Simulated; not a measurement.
# Simulated XPS, UPS and emission spectra of La2In8Rh

What would valence photoemission of La2In8Rh look like, and what sets its shape?

Method: DFT, PBEsol, plane-wave PAW, default files, scalar-relativistic, in the first sound run; inputs show where later runs differ.

Most raw output is cut from this account.

## 1. The structure

Symmetry: P4/mmm, No. 123, tetragonal system. Conventional cell: a = 4.698 Å, b = 4.698 Å, c = 12.344 Å, α = 90.00°, β = 90.00°, γ = 90.00°. Nearest to La lie 12 In at 3.31 to 3.35 Å. Nearest to In lie 8 In at 3.28 to 3.37 Å and 4 La at 3.32 Å. Nearest to In lie 2 Rh at 2.76 Å and 7 In at 2.91 to 3.32 Å and 2 La at 3.31 Å. In has 8 In at 3.32 to 3.37 Å and 4 La at 3.35 Å nearest. Rh has 8 In at 2.76 Å nearest. Farther neighbours are not listed.

## 2. The base run

First the ground state, then the DOS by atom and shell, which the cross sections turn into spectra. The DOS is taken on a denser mesh than the density.

input.yaml reads:

```yaml
crystal:
  lattice:
    - [4.698, 0.0, 0.0]
    - [0.0, 4.698, 0.0]
    - [0.0, 0.0, 12.344]
  atoms:
    - { symbol: La, position: [0.0, 0.0, 0.69373] }
    - { symbol: La, position: [0.0, 0.0, 0.30627] }
    - { symbol: In, position: [0.5, 0.5, 0.69632] }
    - { symbol: In, position: [0.5, 0.5, 0.30368] }
    - { symbol: In, position: [0.0, 0.5, 0.88212] }
    - { symbol: In, position: [0.5, 0.0, 0.88212] }
    - { symbol: In, position: [0.0, 0.5, 0.11788] }
    - { symbol: In, position: [0.5, 0.0, 0.11788] }
    - { symbol: In, position: [0.0, 0.5, 0.5] }
    - { symbol: In, position: [0.5, 0.0, 0.5] }
    - { symbol: Rh, position: [0.0, 0.0, 0.0] }
kpoints:
  mp_grid: { grid: [8, 8, 4] }
  band_path:
    path:
      - [[0.0, 0.0, 0.0], [0.0, 0.5, 0.0], [0.5, 0.5, 0.0], [0.0, 0.0, 0.0], [0.0, 0.0, 0.5], [0.0, 0.5, 0.5], [0.5, 0.5, 0.5], [0.0, 0.0, 0.5]]
      - [[0.0, 0.5, 0.0], [0.0, 0.5, 0.5]]
      - [[0.5, 0.5, 0.0], [0.5, 0.5, 0.5]]
    npoints: 10
scf:
  occupations: { method: fermi_dirac, width: 0.05 }
  n_extra_bands: 26
hamiltonian:
  xc: pbesol
  pseudopotentials: { kind: paw }
output:
  forces: true
  stress: true
  dos:
    projected: true
    de: 0.05
    e_range: [-30, 12]
    nscf_kmesh: { grid: [12, 12, 6] }
  fatbands: true
  write_density: true
  write_potential: true
  elf: true
  volumetric_format: npy
```

On the command line:

```sh
$ dft run input.yaml --threads 4 --pin off --max-ram 8192MiB --backend cpu --events-out ev --progress --plain --runs-dir out
```

Run time: 80 s. Hardware: 4 threads of Arm Neoverse V2, shared host; peak memory 2.2 GiB.

Numbers from this step:

- free energy: -62870.1722 eV
- energy at zero smearing: -62870.1551 eV
- smearing term TS: 0.03402 eV
- Fermi energy: 11.90 eV
- symmetry operations: 16
- pressure: -0.9466 GPa
- zero of energy: Fermi level
- share of occupied states in no projected shell: 0.0014 of the occupied states in the window
- DOS at the Fermi level: 4.402 states/eV/cell

The electronic bands at the labelled points (eV, zero at the Fermi level; # counts the bands kept):

| point | #16 | #17 | #18 | #19 | #20 | #21 | #22 | #23 |
| --- | --- | --- | --- | --- | --- | --- | --- | --- |
| Γ | -1.11 | -0.65 | -0.17 | -0.07 | 0.52 | 0.52 | 0.55 | 1.44 |
| halfway | -0.78 | -0.78 | -0.43 | -0.22 | -0.02 | 0.57 | 0.83 | 1.06 |
| X | -1.14 | -0.79 | -0.36 | 0.05 | 0.81 | 0.92 | 0.94 | 1.11 |
| halfway | -1.43 | -1.32 | -1.30 | -0.73 | -0.72 | -0.19 | 0.45 | 1.08 |
| M | -1.42 | -1.42 | -1.24 | -1.17 | -1.17 | -0.79 | -0.79 | 0.46 |
| halfway | -1.29 | -0.89 | -0.45 | -0.40 | -0.38 | 0.32 | 1.15 | 1.33 |
| Γ | -1.11 | -0.65 | -0.17 | -0.07 | 0.52 | 0.52 | 0.55 | 1.44 |
| halfway | -1.12 | -0.91 | -0.88 | 0.47 | 0.47 | 0.64 | 0.73 | 1.28 |
| Z | -1.22 | -1.14 | -1.14 | 0.43 | 0.43 | 0.71 | 1.22 | 1.22 |
| halfway | -0.94 | -0.87 | -0.03 | 0.10 | 0.24 | 0.25 | 0.68 | 0.98 |
| R | -1.19 | -0.72 | -0.58 | 0.02 | 0.16 | 0.65 | 1.01 | 1.52 |
| halfway | -1.44 | -1.29 | -1.17 | -0.87 | -0.61 | 0.21 | 0.30 | 0.61 |
| A | -1.35 | -1.34 | -1.34 | -1.27 | -0.71 | -0.64 | -0.64 | 0.89 |
| halfway | -1.42 | -1.10 | -1.01 | -0.47 | 0.16 | 0.43 | 1.04 | 1.07 |
| Z | -1.22 | -1.14 | -1.14 | 0.43 | 0.43 | 0.71 | 1.22 | 1.22 |
| jump to X | -1.14 | -0.79 | -0.36 | 0.05 | 0.81 | 0.92 | 0.94 | 1.11 |
| halfway | -1.18 | -0.75 | -0.29 | -0.24 | 0.57 | 0.69 | 0.99 | 1.34 |
| R | -1.19 | -0.72 | -0.58 | 0.02 | 0.16 | 0.65 | 1.01 | 1.52 |
| jump to M | -1.42 | -1.42 | -1.24 | -1.17 | -1.17 | -0.79 | -0.79 | 0.46 |
| halfway | -1.40 | -1.40 | -1.25 | -1.25 | -0.89 | -0.71 | -0.71 | 0.62 |
| A | -1.35 | -1.34 | -1.34 | -1.27 | -0.71 | -0.64 | -0.64 | 0.89 |

Of the projections kept (La s, La d, La f, In s, In p, Rh s, Rh d, not projected), the largest for each band there; the rest of the weight can lie on other orbitals:

| point | #16 | #17 | #18 | #19 | #20 | #21 | #22 | #23 |
| --- | --- | --- | --- | --- | --- | --- | --- | --- |
| Γ | In p 0.82 | In s 0.47 | In p 0.53 | In p 0.33 | In p 0.59 | In p 0.59 | In s 0.29 | La f 0.64 |
| X | In p 0.47 | La d 0.53 | In p 0.51 | In p 0.43 | La f 0.26 | In p 0.68 | La f 0.29 | La f 0.35 |
| M | Rh d 0.51 | Rh d 0.51 | In p 0.80 | In p 0.79 | In p 0.79 | In p 0.47 | In p 0.47 | In p 0.49 |
| Γ | In p 0.82 | In s 0.47 | In p 0.53 | In p 0.33 | In p 0.59 | In p 0.59 | In s 0.29 | La f 0.64 |
| Z | In p 0.57 | In p 0.72 | In p 0.72 | In p 0.53 | In p 0.53 | In s 0.27 | La f 0.45 | La f 0.45 |
| R | La d 0.60 | La d 0.50 | Rh d 0.41 | In p 0.65 | La d 0.52 | In p 0.49 | In p 0.44 | La f 0.62 |

The DOS has structure finer than the step of the table below, so its rows give means over 1 eV, whole bins alone (the curve runs from -17.9 to 3.08 eV). Peaks (eV: height): total -16.3: 78.8, -14.2: 227, 2.2: 74.2; In 5p -16.3: 3.39, -2.3: 3.78, -1.2: 5.41, 0.8: 3.67; In 5s -6.5: 2.00, -4.7: 3.31, 0.8: 1.17, 2.9: 1.84; Rh 4d -2.6: 5.23, -2.2: 5.22, -1.9: 4.15, 2.0: 0.818; La 5d -1.2: 2.52, 2.3: 3.69, 2.9: 5.37.

* holds the states left over by the projection beside any projected weight of its own. The DOS by E, zero at the Fermi level; means over each step; 7 of 12 lines; values in states/eV/cell:

| E (eV) | total | In 5p | In 5s | Rh 4d | La 5d | La 4f | La 6s |
| --- | --- | --- | --- | --- | --- | --- | --- |
| -17 | 0.472 | 0.0224 | 0.00818 | 9.2e-5 | 3.1e-4 | 0 | 5.6e-4 |
| -16 | 11.5 | 0.509 | 0.0909 | 0.00232 | 0.00734 | 2.9e-4 | 0.00800 |
| -15 | 8.38 | 0.0199 | 0.00954 | 0.00891 | 0.0106 | 0.00108 | 0.00211 |
| -14 | 71.6 | 0.135 | 0.0512 | 0.0437 | 0.0865 | 0.00855 | 0.0165 |
| -13 | 0 | 0 | 0 | 0 | 0 | 0 | 0 |
| -12 | 0 | 0 | 0 | 0 | 0 | 0 | 0 |
| -11 | 0 | 0 | 0 | 0 | 0 | 0 | 0 |
| -10 | 0 | 0 | 0 | 0 | 0 | 0 | 0 |
| -9 | 0.298 | 0.0414 | 0.156 | 4.2e-4 | 1.0e-3 | 0 | 0.0535 |
| -8 | 1.31 | 0.333 | 0.654 | 0.00405 | 0.0181 | 1.7e-4 | 0.176 |
| -7 | 2.58 | 0.851 | 1.26 | 0.0246 | 0.108 | 0.00104 | 0.166 |
| -6 | 3.48 | 1.11 | 1.69 | 0.141 | 0.317 | 0.00283 | 0.0691 |
| -5 | 4.12 | 1.10 | 1.99 | 0.337 | 0.435 | 0.0124 | 0.108 |
| -4 | 3.40 | 0.891 | 1.54 | 0.371 | 0.439 | 0.0216 | 0.0271 |
| -3 | 5.24 | 1.66 | 0.615 | 2.37 | 0.343 | 0.0249 | 0.0937 |
| -2 | 8.06 | 2.75 | 0.379 | 3.61 | 0.962 | 0.0416 | 0.0782 |
| -1 | 8.21 | 4.16 | 0.335 | 1.36 | 1.96 | 0.115 | 0.0449 |
| 0 | 4.70 | 2.14 | 0.535 | 0.412 | 1.13 | 0.346 | 0.0353 |
| 1 | 6.04 | 2.36 | 0.734 | 0.324 | 0.995 | 1.42 | 0.0439 |
| 2 | 26.4 | 2.13 | 0.514 | 0.375 | 2.03 | 20.9 | 0.0650 |

Sums over each group's atoms; a table of it gives point samples, which can step over narrow peaks. Table of DOS of the group by E, zero at the Fermi level; 7 of 16 lines; values in states/eV:

| E (eV) | Rh11: Rh 4d | In5: In 5p | La1: La 5d | In5: In 5s | In9: In 5p | In3: In 5p | In9: In 5s |
| --- | --- | --- | --- | --- | --- | --- | --- |
| -15 | 0 | 0 | 0 | 0 | 0 | 0 | 0 |
| -14 | 0.0145 | 0.0411 | 0.0196 | 0.0134 | 0.0158 | 0.0122 | 0.00361 |
| -13 | 0 | 0 | 0 | 0 | 0 | 0 | 0 |
| -12 | 0 | 0 | 0 | 0 | 0 | 0 | 0 |
| -11 | 0 | 0 | 0 | 0 | 0 | 0 | 0 |
| -10 | 0 | 0 | 0 | 0 | 0 | 0 | 0 |
| -9 | 1.9e-4 | 0.00807 | 1.7e-4 | 0.0586 | 0.00126 | 0.00358 | 0.00604 |
| -8 | 0.00332 | 0.227 | 0.0159 | 0.406 | 0.0354 | 0.0624 | 0.129 |
| -7 | 0.0197 | 0.449 | 0.0992 | 0.611 | 0.227 | 0.176 | 0.333 |
| -6 | 0.151 | 0.664 | 0.349 | 1.16 | 0.181 | 0.261 | 0.225 |
| -5 | 0.340 | 0.567 | 0.462 | 0.783 | 0.316 | 0.282 | 0.785 |
| -4 | 0.346 | 0.372 | 0.411 | 0.527 | 0.231 | 0.185 | 0.402 |
| -3 | 2.23 | 1.37 | 0.309 | 0.154 | 0.152 | 0.194 | 0.260 |
| -2 | 3.46 | 1.05 | 0.769 | 0.176 | 0.413 | 0.524 | 0.0588 |
| -1 | 1.20 | 1.90 | 2.20 | 0.171 | 1.19 | 1.44 | 0.0509 |
| 0 | 0.394 | 0.935 | 1.05 | 0.185 | 0.612 | 0.491 | 0.232 |
| 1 | 0.337 | 1.19 | 1.05 | 0.397 | 0.694 | 0.601 | 0.138 |
| 2 | 0.518 | 1.23 | 1.94 | 0.339 | 0.405 | 0.317 | 0.0853 |

Simulated valence spectra by photon energy, shown to 13 eV, since a deeper line would dwarf them at some energies; the 100 % can be that line's tail at the edge; this run's widths, added to any smearing of the DOS itself: Gaussian 0.2 eV, Lorentzian 0.1 eV. The intensity by binding energy, zero at the Fermi level; values in % of the maximum within 13 eV:

| binding energy (eV) | 21.2 eV | 150 eV | 900 eV | 1486.7 eV | 5950 eV |
| --- | --- | --- | --- | --- | --- |
| -1.0 | 0.693 | 1.02 | 0.799 | 0.841 | 1.08 |
| -0.5 | 1.40 | 2.22 | 1.39 | 1.47 | 2.00 |
| 0.0 | 16.4 | 38.1 | 14.1 | 14.9 | 23.4 |
| 0.5 | 40.5 | 56.3 | 30.2 | 32.8 | 48.7 |
| 1.0 | 68.0 | 66.1 | 50.5 | 54.9 | 76.9 |
| 1.5 | 82.7 | 80.9 | 72.1 | 75.4 | 92.5 |
| 2.0 | 83.5 | 83.2 | 81.9 | 81.8 | 80.5 |
| 2.5 | 86.7 | 89.2 | 88.8 | 88.6 | 87.7 |
| 3.0 | 50.8 | 56.8 | 54.1 | 55.0 | 64.0 |
| 3.5 | 19.4 | 25.2 | 21.0 | 23.4 | 44.8 |
| 4.0 | 16.4 | 22.5 | 18.7 | 21.9 | 49.3 |
| 4.5 | 20.1 | 29.4 | 25.0 | 29.9 | 73.8 |
| 5.0 | 16.6 | 24.0 | 21.2 | 25.9 | 66.4 |
| 5.5 | 11.0 | 16.0 | 14.7 | 18.3 | 49.1 |
| 6.0 | 11.2 | 16.6 | 15.5 | 19.7 | 55.7 |
| 6.5 | 7.79 | 14.5 | 13.1 | 17.3 | 54.1 |
| 7.0 | 4.07 | 10.3 | 9.17 | 12.4 | 40.8 |
| 7.5 | 2.24 | 7.46 | 6.71 | 9.02 | 29.9 |
| 8.0 | 1.18 | 5.47 | 5.08 | 6.74 | 22.0 |
| 8.5 | 0.595 | 3.79 | 3.83 | 4.91 | 14.8 |
| 9.0 | 0.193 | 1.57 | 2.31 | 2.60 | 4.78 |
| 9.5 | 0.118 | 1.15 | 2.25 | 2.35 | 2.56 |
| 10.0 | 0.0952 | 1.32 | 2.71 | 2.80 | 2.80 |
| 10.5 | 0.0801 | 1.61 | 3.41 | 3.51 | 3.36 |
| 11.0 | 0.0689 | 2.08 | 4.47 | 4.60 | 4.27 |
| 11.5 | - | 2.83 | 6.18 | 6.34 | 5.77 |
| 12.0 | - | 4.15 | 9.16 | 9.38 | 8.39 |
| 12.5 | - | 6.78 | 15.1 | 15.4 | 13.6 |

Maxima picked by a test of local sharpness, so broad peaks and shoulders can be missing; peaks within 0.45 eV of a curve's cut are left out. Valence peaks, by row:

| photon energy (eV) | binding energy (eV) | height (% of the maximum within 13 eV) | main shell | its share (%) |
| --- | --- | --- | --- | --- |
| 21.2 | 5.9 | 11.52 | La 5d | 55.44 |
| 21.2 | 4.7 | 23.4 | La 5d | 48.26 |
| 21.2 | 2.25 | 100 | Rh 4d | 79.78 |
| 21.2 | 1.5 | 82.87 | Rh 4d | 55.4 |
| 150 | 16.35 | 436.1 | La 5p | 93.07 |
| 150 | 14.25 | 2339 | In 4d | 99.62 |
| 150 | 5.9 | 17.17 | In 5s | 50.9 |
| 150 | 5.65 | 16.64 | In 5s | 47.5 |
| 150 | 4.7 | 34 | In 5s | 39.44 |
| 150 | 2.25 | 100 | Rh 4d | 80.89 |
| 150 | 1.5 | 81.11 | Rh 4d | 57.39 |
| 150 | 0.2 | 63.36 | La 4f | 70.75 |
| 900 | 16.35 | 426.3 | La 5p | 85.43 |
| 900 | 14.25 | 5308 | In 4d | 99.9 |
| 900 | 5.9 | 15.98 | In 5s | 39.62 |
| 900 | 4.7 | 29.42 | Rh 4d | 34.21 |
| 900 | 2.25 | 100 | Rh 4d | 84.48 |
| 900 | 1.55 | 72.79 | Rh 4d | 68.76 |
| 1487 | 16.35 | 611.8 | La 5p | 89.39 |
| 1487 | 14.25 | 5401 | In 4d | 99.88 |
| 1487 | 5.9 | 20.21 | In 5s | 46.31 |
| 1487 | 4.7 | 35.44 | In 5s | 40.54 |
| 1487 | 2.3 | 100 | Rh 4d | 80.39 |
| 1487 | 1.55 | 75.76 | Rh 4d | 63.05 |
| 5950 | 16.35 | 1912 | La 5p | 96.43 |
| 5950 | 14.25 | 4539 | In 4d | 99.72 |
| 5950 | 6.45 | 55.65 | In 5s | 71.74 |
| 5950 | 5.95 | 56.82 | In 5s | 71.15 |
| 5950 | 4.7 | 88.8 | In 5s | 69.96 |
| 5950 | 2.3 | 100 | Rh 4d | 56.64 |
| 5950 | 1.35 | 94.33 | In 5p | 38.39 |

Shapes are the site's partial DOS without matrix elements, which overweights lines from ligand s bands. Intensity, Rh L-beta2 against emission energy less the core level's binding energy, zero at the Fermi level; read off at these points:

| emission energy less the core level's binding energy (eV) | intensity, Rh L-beta2 (% of the unpolarised maximum) |
| --- | --- |
| -17.0 | 0.917 |
| -16.0 | 1.19 |
| -15.0 | 1.69 |
| -14.0 | 2.00 |
| -13.0 | 1.82 |
| -12.0 | 1.96 |
| -11.0 | 2.35 |
| -10.0 | 3.01 |
| -9.0 | 4.09 |
| -8.0 | 6.00 |
| -7.0 | 9.60 |
| -6.0 | 16.3 |
| -5.0 | 27.3 |
| -4.0 | 46.4 |
| -3.0 | 82.9 |
| -2.2 | 99.9 |
| -2.0 | 98.3 |
| -1.0 | 67.1 |
| 0.0 | 34.0 |
| 1.0 | 16.6 |

Table of broadened DOS, unweighted empty DOS by E, zero at the Fermi level; read off at these points:

| E (eV) | broadened DOS, unweighted empty DOS (states/eV/cell) |
| --- | --- |
| -0.93 | 3.7e-5 |
| -0.82 | 2.8e-4 |
| -0.72 | 0.00168 |
| -0.53 | 0.0334 |
| -0.42 | 0.111 |
| -0.33 | 0.304 |
| -0.23 | 0.692 |
| -0.12 | 1.32 |
| -0.03 | 2.16 |
| 0.17 | 3.87 |
| 0.28 | 4.49 |
| 0.38 | 4.96 |
| 0.47 | 5.36 |
| 0.57 | 5.76 |
| 0.68 | 6.13 |
| 0.88 | 6.39 |
| 0.97 | 6.25 |
| 1.07 | 6.08 |
| 1.18 | 6.06 |
| 1.27 | 6.37 |
| 1.38 | 7.15 |
| 1.57 | 10.5 |
| 1.68 | 13.3 |
| 1.77 | 17.3 |
| 1.88 | 22.7 |
| 1.98 | 29.0 |
| 2.08 | 34.5 |
| 2.17 | 36.8 |
| 2.27 | 34.8 |
| 2.38 | 29.7 |
| 2.48 | 23.7 |

Electrostatic potential energy in the ac plane at fractional y = 0.000, with atoms of La and In and Rh within 0.2 Å of it. With pseudopotentials it is smooth inside the atoms' cores, unlike the true potential.

Ten even steps from '0' (-37 eV) to '9' (15 eV), each cell a mean:
```
00489877889720
46897422368875
99996201137999
99997311258999
88998766789988
34689999999753
20268999998511
51168999998402
12589999998741
77899988899887
99998532468999
99996200137999
99996311148999
99998755689999
56789999999875
11379999998521
61168999998403
11479999998620
56789998999876
99998643578999
99996211148999
89996211148999
13688644578852
00289988999600
```
Columns run along a (4.7 Å; values clipped at the 3rd and 97th percentile), rows up along c (12.3 Å). Atoms in or near the plane, at fractional coordinates: La at (0.00, 0.69), La at (0.00, 0.31), In at (0.50, 0.88), In at (0.50, 0.12), In at (0.50, 0.50), Rh at (0.00, 0.00).

Valence density in the ac plane at fractional y = 0.000, with atoms of La and In and Rh within 0.2 Å of it. It is the smooth field of the valence electrons, not physical close to the nuclei.

Ten steps, logarithmic in the rise over the least value, from '_' (0 e/Å³) to '@' (13 e/Å³), each cell a mean:
```
@@%%++--::::::--::::::==##%%
++==--::--++**##**==::::--++
......::==##@@@@%%++::......
______..--++##%%##==::..____
..........::--==--::..__....
====--..____....____..::--==
++++++--..__________..==++++
++++++--..__________::==++++
++++==::____________..--==++
::::........::::....__....::
______..::==****++--..______
______..--**%%@@%%++::..____
______..--**%%%%##++::..____
________..--======::..______
==--::..____......____..----
++++==::____________..--++++
++++++--..__________::==++++
++++==::..__________..--++++
----::..................::--
______..::--++++==--..______
____....--**%%@@%%++::..____
::::..::--**%%@@%%++::..::::
##**==::::--++++==--::--++##
@@%%**--::..::::....::==##@@
```
Columns run along a (4.7 Å), rows up along c (12.3 Å). Atoms in or near the plane, at fractional coordinates: La at (0.00, 0.69), La at (0.00, 0.31), In at (0.50, 0.88), In at (0.50, 0.12), In at (0.50, 0.50), Rh at (0.00, 0.00).

ELF in the ac plane at fractional y = 0.000, with atoms of La and In and Rh within 0.2 Å of it. It is the smooth field of the valence electrons, not physical close to the nuclei.

Values, 24 rows by 14 columns, each cell a mean:
```
0.74 0.65 0.43 0.26 0.31 0.29 0.26 0.25 0.27 0.30 0.29 0.30 0.53 0.71
0.43 0.34 0.26 0.29 0.25 0.23 0.16 0.13 0.19 0.24 0.27 0.27 0.28 0.39
0.25 0.27 0.32 0.29 0.25 0.15 0.01 0.00 0.05 0.21 0.25 0.32 0.30 0.26
0.19 0.22 0.28 0.30 0.27 0.23 0.10 0.07 0.15 0.26 0.28 0.31 0.25 0.20
0.26 0.20 0.16 0.21 0.28 0.29 0.27 0.26 0.28 0.29 0.26 0.17 0.17 0.23
0.78 0.75 0.57 0.25 0.18 0.29 0.37 0.38 0.35 0.24 0.17 0.38 0.66 0.77
0.31 0.61 0.81 0.56 0.17 0.16 0.28 0.32 0.23 0.13 0.29 0.72 0.77 0.46
0.13 0.49 0.80 0.61 0.17 0.12 0.22 0.26 0.17 0.11 0.32 0.76 0.73 0.29
0.74 0.79 0.71 0.35 0.15 0.22 0.32 0.35 0.29 0.17 0.18 0.52 0.77 0.77
0.45 0.37 0.24 0.18 0.26 0.31 0.30 0.30 0.31 0.30 0.22 0.18 0.29 0.42
0.11 0.14 0.23 0.31 0.28 0.26 0.21 0.18 0.23 0.27 0.30 0.29 0.19 0.12
0.22 0.29 0.37 0.32 0.27 0.17 0.02 0.01 0.07 0.23 0.27 0.36 0.34 0.25
0.18 0.24 0.33 0.33 0.27 0.21 0.07 0.04 0.12 0.25 0.28 0.35 0.30 0.20
0.14 0.14 0.17 0.26 0.29 0.28 0.26 0.25 0.27 0.28 0.29 0.22 0.15 0.14
0.68 0.61 0.41 0.19 0.21 0.30 0.34 0.34 0.33 0.27 0.17 0.27 0.50 0.65
0.53 0.72 0.79 0.48 0.15 0.16 0.27 0.31 0.23 0.13 0.23 0.66 0.80 0.64
0.04 0.43 0.80 0.63 0.18 0.12 0.21 0.26 0.17 0.11 0.34 0.77 0.71 0.20
0.60 0.75 0.77 0.45 0.16 0.21 0.34 0.37 0.29 0.16 0.23 0.63 0.80 0.69
0.65 0.56 0.36 0.18 0.23 0.31 0.33 0.33 0.33 0.29 0.18 0.23 0.44 0.61
0.14 0.14 0.17 0.26 0.28 0.27 0.23 0.21 0.25 0.28 0.28 0.22 0.15 0.14
0.25 0.27 0.32 0.30 0.26 0.18 0.04 0.02 0.08 0.24 0.26 0.33 0.30 0.26
0.26 0.25 0.29 0.29 0.25 0.17 0.04 0.02 0.08 0.22 0.25 0.31 0.27 0.25
0.59 0.47 0.31 0.28 0.27 0.25 0.23 0.22 0.24 0.25 0.29 0.27 0.37 0.54
0.77 0.71 0.49 0.26 0.31 0.33 0.29 0.28 0.31 0.34 0.28 0.33 0.60 0.75
```
Columns run along a (4.7 Å), rows up along c (12.3 Å). Atoms in or near the plane, at fractional coordinates: La at (0.00, 0.69), La at (0.00, 0.31), In at (0.50, 0.88), In at (0.50, 0.12), In at (0.50, 0.50), Rh at (0.00, 0.00).

Recipe: projected DOS times atomic cross section and asymmetry factor (unpolarised light, 45° from the beam), occupied states only, Fermi edge at 20 K, a Lorentzian width of 0.1 eV growing by 0 eV per eV of binding energy, and a resolution of 0.2 eV. Curves are cut 10 eV under the photon energy, above any shell that the free atom's threshold puts out of reach, or at the lower edge of the window: 11.2 eV at 21.2 eV, 17.9 eV at 150 eV, 17.9 eV at 900 eV, 17.9 eV at 1486.7 eV and 17.9 eV at 5950 eV. A star in tables and legends marks shells that hold the states left over by the projection (0.1 % of the filled ones), a stand-in for orbitals that the files don't project on. Matrix elements of the solid and inelastic losses aren't modelled, nor non-dipole terms, which matter above 3 keV.

How the area divides among the shells (%):

| shell | 21.2 eV | 150 eV | 900 eV | 1486.7 eV | 5950 eV |
| --- | --- | --- | --- | --- | --- |
| La 5p | 0.0 | 8.1 | 3.8 | 5.5 | 17.7 |
| La 5d | 35.0 | 1.2 | 1.1 | 1.2 | 1.3 |
| La 4f | 0.2 | 4.2 | 0.2 | 0.1 | 0.0 |
| In 5s | 0.2 | 2.6 | 1.0 | 1.4 | 5.8 |
| In 5p | 8.5 | 1.6 | 0.8 | 1.1 | 3.1 |
| In 4d | 0.0 | 73.1 | 88.1 | 86.0 | 68.6 |
| Rh 4d | 56.1 | 9.0 | 5.0 | 4.5 | 3.0 |

Cross sections used, in Mb an electron:

| shell | 21.2 eV | 150 eV | 900 eV | 1486.7 eV | 5950 eV |
| --- | --- | --- | --- | --- | --- |
| La 5p | - | 0.034 | 0.0036 | 0.0016 | 8.5e-5 |
| La 5d | 3.4 | 0.0094 | 0.0020 | 6.5e-4 | 1.2e-5 |
| La 4f | 0.28 | 0.58 | 0.0052 | 8.8e-4 | 3.1e-6 |
| In 5s | 0.0079 | 0.016 | 0.0012 | 5.0e-4 | 3.6e-5 |
| In 5p | 0.37 | 0.0050 | 5.8e-4 | 2.4e-4 | 1.1e-5 |
| In 4d | - | 0.037 | 0.011 | 0.0031 | 4.1e-5 |
| Rh 4d | 3.0 | 0.045 | 0.0057 | 0.0015 | 1.7e-5 |

At the Fermi level the DOS is 4.40 states/eV a cell, and on the broadened curves In 5p holds 45 % of the total there.

(Continued in part 2 of 2.)

[Logs are printed without paths, hosts, clocks, repeated set-up lines and the standing remarks that a program may print on its own settings, such as how far it seeks lower states.]

[Hosts, paths, dates, database ids (printed as entryN), source tags and the programs' standing remarks are cut or masked in the printed files.]

[Maps of the electrostatic potential energy from the program leave out the sawtooth potential of an applied field or a dipole correction, so their vacuum need not be flat; work functions include it.]

[Peak lists hold at most the 14 tallest peaks of each spectrum; further lines can be left out.]
